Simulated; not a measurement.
**The substitutional impurity Y_Sr in SrO (Fm-3m) at charge −1**

Wanted: the geometry of Y_Sr at charge −1 in SrO (Fm-3m), and the states that it brings. We take a cell of 54 host atoms with 1 Sr taken out and 1 Y put in.

Main program and level: unnamed code; plane-wave PAW DFT, r2SCAN; relaxation and single points of a defect supercell at fixed charge in a uniform background.

## Step 1: Starting point

The cell holds 54 atoms: 26 Sr, 27 O and 1 Y. Cell: a = 10.947 Å, b = 10.947 Å, c = 10.947 Å, α = 60.0°, β = 60.0°, γ = 60.0°. It derives from SrO (space group Fm-3m). Nearest the centre at fractional (0.500, 0.500, 0.500): Y27 at 0.00 Å, O30 at 2.58 Å, O34 at 2.58 Å, O46 at 2.58 Å, O36 at 2.58 Å, O52 at 2.58 Å, O48 at 2.58 Å, Sr45 at 3.65 Å. The cell carries charge −1.

Screening for the image-charge correction: ε∞ = 3.86, ε0 = 21.43, computed on the host (DFPT, PBEsol, on the r2SCAN cell), and a cell off the functional's own equilibrium shifts the ionic part.

The cell's shortest repeat is 10.9 Å.

## Step 2: Relaxation, r2SCAN

Each atom starts 0.05 Å or so off its site in a random direction: a symmetric start keeps its symmetry, and would miss off-centre moves and Jahn–Teller distortions. Forces are taken at one point at (¼, ¼, ¼). The cell holds 1 electron more than the neutral one, with a uniform background that keeps it neutral on the whole.

qm1.relax/input.yaml

```yaml
crystal:
  lattice:
    - [0.0, 7.74040792, 7.74040792]
    - [7.74040792, 0.0, 7.74040792]
    - [7.74040792, 7.74040792, 0.0]
  atoms:
    - { symbol: Sr, position: [0.16666667, 0.16666667, 0.16666667] }
    - { symbol: O, position: [0.0, 0.0, 0.0] }
    - { symbol: Sr, position: [0.16666667, 0.16666667, 0.5] }
    - { symbol: O, position: [0.0, 0.0, 0.33333333] }
    - { symbol: Sr, position: [0.16666667, 0.16666667, 0.83333333] }
    - { symbol: O, position: [0.0, 0.0, 0.66666667] }
    - { symbol: Sr, position: [0.16666667, 0.5, 0.16666667] }
    - { symbol: O, position: [0.0, 0.33333333, 0.0] }
    - { symbol: Sr, position: [0.16666667, 0.5, 0.5] }
    - { symbol: O, position: [0.0, 0.33333333, 0.33333333] }
    - { symbol: Sr, position: [0.16666667, 0.5, 0.83333333] }
    - { symbol: O, position: [0.0, 0.33333333, 0.66666667] }
    - { symbol: Sr, position: [0.16666667, 0.83333333, 0.16666667] }
    - { symbol: O, position: [0.0, 0.66666667, 0.0] }
    - { symbol: Sr, position: [0.16666667, 0.83333333, 0.5] }
    - { symbol: O, position: [0.0, 0.66666667, 0.33333333] }
    - { symbol: Sr, position: [0.16666667, 0.83333333, 0.83333333] }
    - { symbol: O, position: [0.0, 0.66666667, 0.66666667] }
    - { symbol: Sr, position: [0.5, 0.16666667, 0.16666667] }
    - { symbol: O, position: [0.33333333, 0.0, 0.0] }
    - { symbol: Sr, position: [0.5, 0.16666667, 0.5] }
    - { symbol: O, position: [0.33333333, 0.0, 0.33333333] }
    - { symbol: Sr, position: [0.5, 0.16666667, 0.83333333] }
    - { symbol: O, position: [0.33333333, 0.0, 0.66666667] }
    - { symbol: Sr, position: [0.5, 0.5, 0.16666667] }
    - { symbol: O, position: [0.33333333, 0.33333333, 0.0] }
    - { symbol: "Y", position: [0.5, 0.5, 0.5] }
    - { symbol: O, position: [0.33333333, 0.33333333, 0.33333333] }
    - { symbol: Sr, position: [0.5, 0.5, 0.83333333] }
    - { symbol: O, position: [0.33333333, 0.33333333, 0.66666667] }
    - { symbol: Sr, position: [0.5, 0.83333333, 0.16666667] }
    - { symbol: O, position: [0.33333333, 0.66666667, 0.0] }
    - { symbol: Sr, position: [0.5, 0.83333333, 0.5] }
    - { symbol: O, position: [0.33333333, 0.66666667, 0.33333333] }
    - { symbol: Sr, position: [0.5, 0.83333333, 0.83333333] }
    - { symbol: O, position: [0.33333333, 0.66666667, 0.66666667] }
    - { symbol: Sr, position: [0.83333333, 0.16666667, 0.16666667] }
    - { symbol: O, position: [0.66666667, 0.0, 0.0] }
    - { symbol: Sr, position: [0.83333333, 0.16666667, 0.5] }
    - { symbol: O, position: [0.66666667, 0.0, 0.33333333] }
    - { symbol: Sr, position: [0.83333333, 0.16666667, 0.83333333] }
    - { symbol: O, position: [0.66666667, 0.0, 0.66666667] }
    - { symbol: Sr, position: [0.83333333, 0.5, 0.16666667] }
    - { symbol: O, position: [0.66666667, 0.33333333, 0.0] }
    - { symbol: Sr, position: [0.83333333, 0.5, 0.5] }
    - { symbol: O, position: [0.66666667, 0.33333333, 0.33333333] }
    - { symbol: Sr, position: [0.83333333, 0.5, 0.83333333] }
    - { symbol: O, position: [0.66666667, 0.33333333, 0.66666667] }
    - { symbol: Sr, position: [0.83333333, 0.83333333, 0.16666667] }
    - { symbol: O, position: [0.66666667, 0.66666667, 0.0] }
    - { symbol: Sr, position: [0.83333333, 0.83333333, 0.5] }
    - { symbol: O, position: [0.66666667, 0.66666667, 0.33333333] }
    - { symbol: Sr, position: [0.83333333, 0.83333333, 0.83333333] }
    - { symbol: O, position: [0.66666667, 0.66666667, 0.66666667] }
  host:
    repeats: [3, 3, 3]
    atoms:
      - { symbol: Sr, position: [0.5, 0.5, 0.5] }
      - { symbol: O, position: [0.0, 0.0, 0.0] }
total_charge: -1
basis:
  ecutwfc: 500
  xc_grid: 2
hamiltonian:
  xc: r2scan
  pseudopotentials: { kind: paw, paw: { folder: soft_1 } }
kpoints:
  mp_grid: { grid: [1, 1, 1], shift: [0.25, 0.25, 0.25] }
scf:
  occupations: { method: fixed }
  max_iter: 100
output:
  forces: true
  charged_corrections:
    epsilon: 3.86
    static_epsilon: 21.43
    defect_position: [0.5, 0.5, 0.5]
relax:
  f_tol: 0.02
  max_steps: 80
  random_displacement: { amplitude: 0.05, seed: 5044 }
checkpoint:
  write: "../qm1.relax.run"
  compress: false
  write_wavefunctions: true
  write_every: 100000
```

Launch:

```bash
$ dft run input.yaml --threads 4 --pin off --max-ram 15073MiB --backend cpu --events-out ev --progress --plain --runs-dir out
```

Numbers of over 12 decimals in the logs are rounded to 6 here.

The log of the run:

```text
[... repeated set-up lines and file paths are left out, and long positions are rounded to six places ...]
Engine: dft, x86_64-unknown-linux-gnu
Pseudopotentials: kind: paw
Pseudopotential: Sr, paw, valence charge 10, recommended cutoff 500 eV (meta_gga), soft_1/Sr.paw
Pseudopotential: O, paw, valence charge 6, recommended cutoff 500 eV (meta_gga), soft_1/O.paw
Pseudopotential: Y, paw, valence charge 11, recommended cutoff 500 eV (meta_gga), soft_1/Y.paw
Functional definition: r2SCAN
  parameter k0 = 0.174
  parameter k1 = 0.065
  parameter a1 = 4.9479
  exchange = r2scan_x(k0 = k0, k1 = k1, a1 = a1)
  correlation = r2scan_c
Crystal: 54 atoms, lattice volume = 927.516 Å³
Basis set: ecut = 500 eV, 23505 PW (Γ), exchange–correlation on 160×160×160 points (8 copies of the dense FFT grid, shifted against one another)
Bands: 271, of which v1, the nominal top of the filled ones, is band 217 counted from 1 (216 counted from 0)
Symmetry: 1 space group operations
k-points: 1
Non-local potential: Sr, projectors of the file, l = 0: 3, l = 1: 2, l = 2: 2
Non-local potential: O, projectors of the file, l = 0: 2, l = 1: 2, l = 2: 1
Non-local potential: Y, projectors of the file, l = 0: 3, l = 1: 2, l = 2: 2, l = 3: 1
PAW form: soft (Blöchl's): semilocal exchange-correlation on the pseudo side does not see the compensation charge
PAW frozen core: Sr, regenerated for the run's functional (the file was generated under x = pbe(κ = 0.804, μ = 0.219515), c = pbe(β = 0.066725))
PAW frozen core: O, regenerated for the run's functional (the file was generated under x = pbe(κ = 0.804, μ = 0.219515), c = pbe(β = 0.066725))
PAW frozen core: Y, regenerated for the run's functional (the file was generated under x = pbe(κ = 0.804, μ = 0.219515), c = pbe(β = 0.066725))
PAW one-centre angular grid: Sr, 302 points (default); XC on 160 Gauss nodes
PAW one-centre angular grid: O, 302 points (default); XC on 160 Gauss nodes
PAW one-centre angular grid: Y, 590 points (default); XC on 160 Gauss nodes
Initial density: superposition of atomic densities (chi_scale 0.1, normalization cell, long waves kept (reshape's long-wave potential 0.05 eV rms))
Initial wavefunctions: pseudopotential atomic-orbital guess
Functional: x = r2scan, c = r2scan; τ floored in thin density (d = 2e-4 eV/Å³)
SCF iter   1: F=—  HF=-111724.049286 eV  |F-HF|=—  |Δ(HF+E_count)|=         —  Δρ=7.88e-2  dr2=4.67e1  dr2_τ=1.88e0  ethr=3.10e-3  ⟨swp⟩=10.0  Hψ=979  notcnv=1  defer=52
preconditioner: auto → Resta (q_TF=auto, 2.404 Å⁻¹)  ε∞=3.2  [insulator: Δε(μ)=0.009 eV  Ē_g=15.741 eV  n_scr=228 (ndim 8)  ℏωp=23.6 eV  f_vac=0.000  ε∞_Penn≈3.2]
SCF iter   2: F=—  HF=-111721.800418 eV  |F-HF|=—  |Δ(HF+E_count)|=    2.25e0  Δρ=3.02e-2  dr2=1.05e1  dr2_τ=1.58e0  ethr=3.10e-3  ⟨swp⟩=6.0  Hψ=572  notcnv=0  defer=49
SCF iter   3: F=—  HF=-111721.479508 eV  |F-HF|=—  |Δ(HF+E_count)|=   3.21e-1  Δρ=1.55e-2  dr2=2.50e0  dr2_τ=1.09e-1  ethr=2.42e-3  ⟨swp⟩=3.0  Hψ=362  notcnv=0  defer=51
SCF iter   4: F=—  HF=-111722.380873 eV  |F-HF|=—  |Δ(HF+E_count)|=   9.01e-1  Δρ=4.23e-3  dr2=3.11e-1  dr2_τ=2.87e-2  ethr=5.76e-4  ⟨swp⟩=4.0  Hψ=507  notcnv=0  defer=49
SCF iter   5: F=—  HF=-111722.380911 eV  |F-HF|=—  |Δ(HF+E_count)|=   3.80e-5  Δρ=2.26e-3  dr2=6.78e-2  dr2_τ=4.53e-3  ethr=7.17e-5  ⟨swp⟩=6.0  Hψ=455  notcnv=0  defer=52
SCF iter   6: F=—  HF=-111722.381926 eV  |F-HF|=—  |Δ(HF+E_count)|=   1.01e-3  Δρ=6.15e-4  dr2=4.42e-3  dr2_τ=3.19e-4  ethr=1.56e-5  ⟨swp⟩=4.0  Hψ=450  notcnv=0  defer=52
SCF iter   7: F=—  HF=-111722.384542 eV  |F-HF|=—  |Δ(HF+E_count)|=   2.62e-3  Δρ=2.68e-4  dr2=6.16e-4  dr2_τ=7.51e-5  ethr=1.02e-6  ⟨swp⟩=4.0  Hψ=469  notcnv=0  defer=52
SCF iter   8: F=—  HF=-111722.384596 eV  |F-HF|=—  |Δ(HF+E_count)|=   5.40e-5  Δρ=9.52e-5  dr2=8.13e-5  dr2_τ=9.26e-6  ethr=1.42e-7  ⟨swp⟩=3.0  Hψ=411  notcnv=0  defer=52
SCF iter   9: F=—  HF=-111722.384607 eV  |F-HF|=—  |Δ(HF+E_count)|=   1.10e-5  Δρ=2.68e-5  dr2=1.09e-5  dr2_τ=9.23e-7  ethr=1.87e-8  ⟨swp⟩=3.0  Hψ=444  notcnv=0  defer=52
SCF iter  10: F=-111722.384607 eV  HF=-111722.384608 eV  |F-HF|=6.44e-7  |Δ(HF+E_count)|=   1.15e-6  Δρ=1.34e-5  dr2=1.91e-6  dr2_τ=1.34e-7  ethr=2.30e-9  ⟨swp⟩=8.0  Hψ=795  notcnv=0
SCF 1 converged in 10 iterations: F = -111722.384607 eV  dr2 = 1.91e-6
  greatest PAW one-centre occupation: 0.995 electrons in one spin orbital (limit 2), on the Y atom at site 26 (counted from 0), in its partial waves of l = 0
relax step   1: F+E_penalty+E_count = -111722.38460720 eV  Δ(F+E_penalty+E_count) = +0.000e0 eV  max|allowed force component| = 1.109e0 eV/Å  Δτ_max = 0.0000 Å  (10 SCF iters, dr2 threshold 1.00e-5 eV, accepted)
[... the SCF cycles and remarks between the steps are left out from here to the last step ...]
relax step   2: F+E_penalty+E_count = -111723.17457511 eV  Δ(F+E_penalty+E_count) = -7.900e-1 eV  max|allowed force component| = 6.033e-1 eV/Å  Δτ_max = 0.1948 Å  (8 SCF iters, dr2 threshold 7.69e-5 eV, accepted)
relax step   3: F+E_penalty+E_count = -111723.49732438 eV  Δ(F+E_penalty+E_count) = -3.227e-1 eV  max|allowed force component| = 1.221e-1 eV/Å  Δτ_max = 0.0989 Å  (6 SCF iters, dr2 threshold 2.28e-5 eV, accepted)
relax step   4: F+E_penalty+E_count = -111723.50309404 eV  Δ(F+E_penalty+E_count) = -5.770e-3 eV  max|allowed force component| = 7.927e-2 eV/Å  Δτ_max = 0.0275 Å  (8 SCF iters, dr2 threshold 9.31e-7 eV, accepted)
relax step   5: F+E_penalty+E_count = -111723.50549315 eV  Δ(F+E_penalty+E_count) = -2.399e-3 eV  max|allowed force component| = 9.210e-2 eV/Å  Δτ_max = 0.0229 Å  (8 SCF iters, accepted)
relax step   6: F+E_penalty+E_count = -111723.51165238 eV  Δ(F+E_penalty+E_count) = -6.159e-3 eV  max|allowed force component| = 1.500e-2 eV/Å  Δτ_max = 0.0104 Å  (5 SCF iters, dr2 threshold 3.58e-6 eV, accepted)
relax step   7: F+E_penalty+E_count = -111723.51165261 eV  Δ(F+E_penalty+E_count) = -2.303e-7 eV  max|allowed force component| = 1.505e-2 eV/Å  Δτ_max = 0.0000 Å  (4 SCF iters, accepted)
SCF iter   1: F=—  HF=-111723.509729 eV  |F-HF|=—  |Δ(HF+E_count)|=         —  Δρ=2.01e-4  dr2=5.05e-4  dr2_τ=2.41e-3  ethr=5.73e-7  ⟨swp⟩=5.0  Hψ=594  notcnv=0  defer=52
SCF iter   2: F=—  HF=-111723.510202 eV  |F-HF|=—  |Δ(HF+E_count)|=   4.74e-4  Δρ=8.96e-5  dr2=8.75e-5  dr2_τ=6.07e-6  ethr=1.16e-7  ⟨swp⟩=2.0  Hψ=507  notcnv=0  defer=52
SCF iter   3: F=—  HF=-111723.511931 eV  |F-HF|=—  |Δ(HF+E_count)|=   1.73e-3  Δρ=4.84e-5  dr2=2.02e-5  dr2_τ=2.92e-6  ethr=2.02e-8  ⟨swp⟩=2.0  Hψ=407  notcnv=0  defer=51
SCF iter   4: F=—  HF=-111723.511930 eV  |F-HF|=—  |Δ(HF+E_count)|=   1.42e-6  Δρ=1.27e-5  dr2=1.46e-6  dr2_τ=1.20e-7  ethr=4.64e-9  ⟨swp⟩=2.0  Hψ=407  notcnv=0  defer=51
SCF iter   5: F=—  HF=-111723.511930 eV  |F-HF|=—  |Δ(HF+E_count)|=   4.53e-7  Δρ=3.14e-6  dr2=1.18e-7  dr2_τ=2.15e-8  ethr=3.37e-10  ⟨swp⟩=3.0  Hψ=525  notcnv=0  defer=51
SCF iter   6: F=-111723.511930 eV  HF=-111723.511930 eV  |F-HF|=9.02e-10  |Δ(HF+E_count)|=   1.80e-8  Δρ=1.32e-6  dr2=1.20e-8  dr2_τ=8.82e-10  ethr=2.30e-11  ⟨swp⟩=5.0  Hψ=870  notcnv=0
SCF 8 converged in 6 iterations: F = -111723.511930 eV  dr2 = 1.20e-8
relax step   8: F+E_penalty+E_count = -111723.51193050 eV  Δ(F+E_penalty+E_count) = -2.779e-4 eV  max|allowed force component| = 9.354e-3 eV/Å  Δτ_max = 0.0022 Å  (6 SCF iters, accepted)
NSCF: frozen V_eff on 1 k-points
the band table was solved once a step of the walk had ended and its energy, with any forces and stress, was formed, with the checks that follow a solve (1417 applications of the Hamiltonian). They found nothing against the state; [...]
iter 1 solved again at ethr=2.81e-12 eV; its pass at ethr=3.10e-3 eV (dr2=1.22e-8 eV) is discarded
SCF iter   1: F=—  HF=-111723.511930 eV  |F-HF|=—  |Δ(HF+E_count)|=         —  Δρ=1.32e-6  dr2=1.19e-8  dr2_τ=8.76e-10  ethr=2.81e-12  ⟨swp⟩=2.0  Hψ=859  notcnv=0
SCF iter   2: F=-111723.511931 eV  HF=-111723.511931 eV  |F-HF|=1.02e-9  |Δ(HF+E_count)|=   1.98e-9  Δρ=7.32e-7  dr2=4.01e-9  dr2_τ=2.71e-10  ethr=2.75e-12  ⟨swp⟩=3.0  Hψ=574  notcnv=0
SCF 9 converged in 2 iterations: F = -111723.511931 eV  dr2 = 4.01e-9
NSCF: frozen V_eff on 1 k-points
the band table was solved once a step of the walk had ended and its energy, with any forces and stress, was formed, with the checks that follow a solve (958 applications of the Hamiltonian). They found nothing against the state; [...]
SCF converged after 2 iterations
Free energy (F): -111723.511931 eV
Harris-Foulkes:  -111723.511931 eV  (|F-HF|=1.02e-9)
Internal energy: -111723.511931 eV  (E = F + TS)
E sigma→0 (E₀):  -111723.511931 eV
Fermi energy:    11.691659 eV
--- Per-component energies (eV) ---
  E_band       = -1955.029453
  E_kinetic    = 11045.482329
  E_local      = -23968.051801  (includes V_loc(G=0)·N_el)
  E_nonlocal   = 7462.753138
  E_hartree    = 6477.815090
  E_xc         = -6444.511360
  E_vxc        = -7516.590162  (∫ρ·V_xc dr)
  E_paw        = -77778.417087  (= ΣΔE_a)
  E_vpaw       = -2364.912458  (= ΣTr[D̂ρ^β])
  E_aug_tail   = 0.007315  (compensation charges beyond the density's cutoff)
  E_vtau       = 430.652200  (kinetic-family band-sum trace: ∫τ·v_τ [+ j·A + Jᵃ·Aᵃ] dr)
  E_ewald      = -28513.776250
  E_core_change = -4.813304  (= ΣΔE_core)
  E_smearing   = -0.000000  (= −TS)
  E_closure    = -0.000000  (closes the sum)
  E_deformation_potential = -18.573027  (in the stress; not in F)
  Σ components = -111723.511931   (vs F -111723.511931, Δ=0.00e0)
--- Forces (eV/Å), atoms counted from 1 ---
  atom   1  Sr    -0.00073787    -0.00114069     0.00487549
  atom   2  O     -0.00115539     0.00002856     0.00061780
  [... 6 atoms left out ...]
  atom   9  Sr     0.00399182    -0.00415379    -0.00602216
  [... 1 atom left out ...]
  atom  11  Sr     0.00437332    -0.00304082     0.00332942
  [... 3 atoms left out ...]
  atom  15  Sr     0.00069496     0.00079924    -0.00354553
  [... 11 atoms left out ...]
  atom  27  Y      0.00937457     0.00147584     0.00135066
  [... 2 atoms left out ...]
  atom  30  O     -0.00427413     0.00363161     0.00233185
  [... 3 atoms left out ...]
  atom  34  O     -0.00029246     0.00259936     0.00314055
  [... 1 atom left out ...]
  atom  36  O     -0.00849709     0.00225286    -0.00183381
  [... 9 atoms left out ...]
  atom  46  O      0.00916964    -0.00226810    -0.00088060
  [... 1 atom left out ...]
  atom  48  O      0.00483878    -0.00318960    -0.00413266
  [... 3 atoms left out ...]
  atom  52  O      0.00335113    -0.00219169    -0.00007138
  [... 2 atoms left out ...]
  max |Σ_I F_I| component: 6.68e-4 eV/Å
--- Charged-cell corrections in eV (Makov–Payne, q = -1.000 e, ε = 21.430) ---
  F (periodic)     = -111723.511931  (uncorrected; the corrections below are reported, never added to it)
  E_corr1          = +0.099502  (monopole, q²α_M/2εL)
  F Makov-Payne    = -111723.412428  (F + E_corr1; no measured alignment; for a localised charge, not one spread in a band: unchecked)
  no potential alignment in this run, which stands beside a crystal: run the host's input off dft write-host-input, and read the two finished runs by dft place-levels (neither reads a slab, a wire or a sheet, whose cell leaves a vacuum)
--- Band table (eV) ---
  k-point 0: bands = ["-33.6062", "-25.9031", "-25.8580", "-25.8540", [... 263 left out ...] "15.4138", "15.4424", "15.5292", "15.8103"]
--- Relaxed structure (8 steps of the walk, 8 accepted, 0 SCFs on fresh bases) ---
  F+E_penalty+E_count = -111723.51193050 eV   max|allowed force component| = 9.354e-3 eV/Å
  atoms:
    - { symbol: Sr, position: [0.166347, 0.167035, 0.167174] }
    - { symbol: O, position: [-0.000479, 0.000431, 0.000169] }
    [... 6 atoms left out ...]
    - { symbol: Sr, position: [0.166150, 0.501968, 0.499314] }
    [... 1 atom left out ...]
    - { symbol: Sr, position: [0.166849, 0.500065, 0.833206] }
    [... 3 atoms left out ...]
    - { symbol: Sr, position: [0.166639, 0.833506, 0.500063] }
    [... 11 atoms left out ...]
    - { symbol: Y, position: [0.499606, 0.500260, 0.500172] }
    [... 2 atoms left out ...]
    - { symbol: O, position: [0.345353, 0.348024, 0.652989] }
    [... 3 atoms left out ...]
    - { symbol: O, position: [0.346911, 0.653122, 0.346346] }
    [... 1 atom left out ...]
    - { symbol: O, position: [0.346346, 0.653198, 0.654369] }
    [... 9 atoms left out ...]
    - { symbol: O, position: [0.652844, 0.346008, 0.347426] }
    [... 1 atom left out ...]
    - { symbol: O, position: [0.653889, 0.347414, 0.652527] }
    [... 3 atoms left out ...]
    - { symbol: O, position: [0.652146, 0.654092, 0.347465] }
    [... 2 atoms left out ...]
```

Elapsed: 2.8 min, on 4 threads of Intel Xeon Platinum 8375C at 2.90GHz (Ice Lake), shared host; peak memory 2.4 GiB.

Relaxation path:

```tsv
step	energy less that of the first step (eV)	largest force component (eV/Å)
1	0.0000	1.1089
2	-0.7900	0.6033
3	-1.1127	0.1221
4	-1.1185	0.0793
5	-1.1209	0.0921
6	-1.1270	0.0150
7	-1.1270	0.0150
8	-1.1273	0.0094
```

The atoms that moved most (Å, from the sites as typed, ahead of the random displacement, the mean shift of all atoms taken out):

```tsv
atom	dx	dy	dz	length
O52	0.008	-0.001	-0.209	0.209
O30	0.004	-0.011	0.207	0.208
O34	-0.008	0.208	0.001	0.208
O48	-0.005	-0.207	0.011	0.207
O36	-0.204	0.007	-0.003	0.204
O46	0.203	0.004	-0.008	0.203
O22	-0.018	-0.003	0.010	0.020
O14	-0.005	-0.007	0.018	0.020
```

The largest force component ends at 0.0094 eV/Å, within the tolerance of 0.02 eV/Å. The energy fell by 1.13 eV, counted from the randomly displaced start.

Neighbours of Y27 at the end:

```tsv
atom	distance (Å)
O52	2.371
O30	2.372
O34	2.373
O48	2.374
O46	2.376
O36	2.377
Sr31	3.642
Sr39	3.643
Sr23	3.644
Sr11	3.644
Sr43	3.644
Sr21	3.645
Sr25	3.646
Sr9	3.646
Sr45	3.646
Sr15	3.646
```

(Continued in part 2 of 2.)

[Logs are printed without paths, hosts, clocks, repeated set-up lines and the standing remarks that a program may print on its own settings, such as how far it seeks lower states.]

[Hosts, paths, dates, database ids (printed as entryN), source tags and the programs' standing remarks are cut or masked in the printed files.]

[A defect's name tells the site on which it was built; relaxed atoms can leave that site.]

[For some hosts the program warned that the k-mesh of the response run may be too coarse for force constants and the static dielectric constant; such warnings are not shown here.]
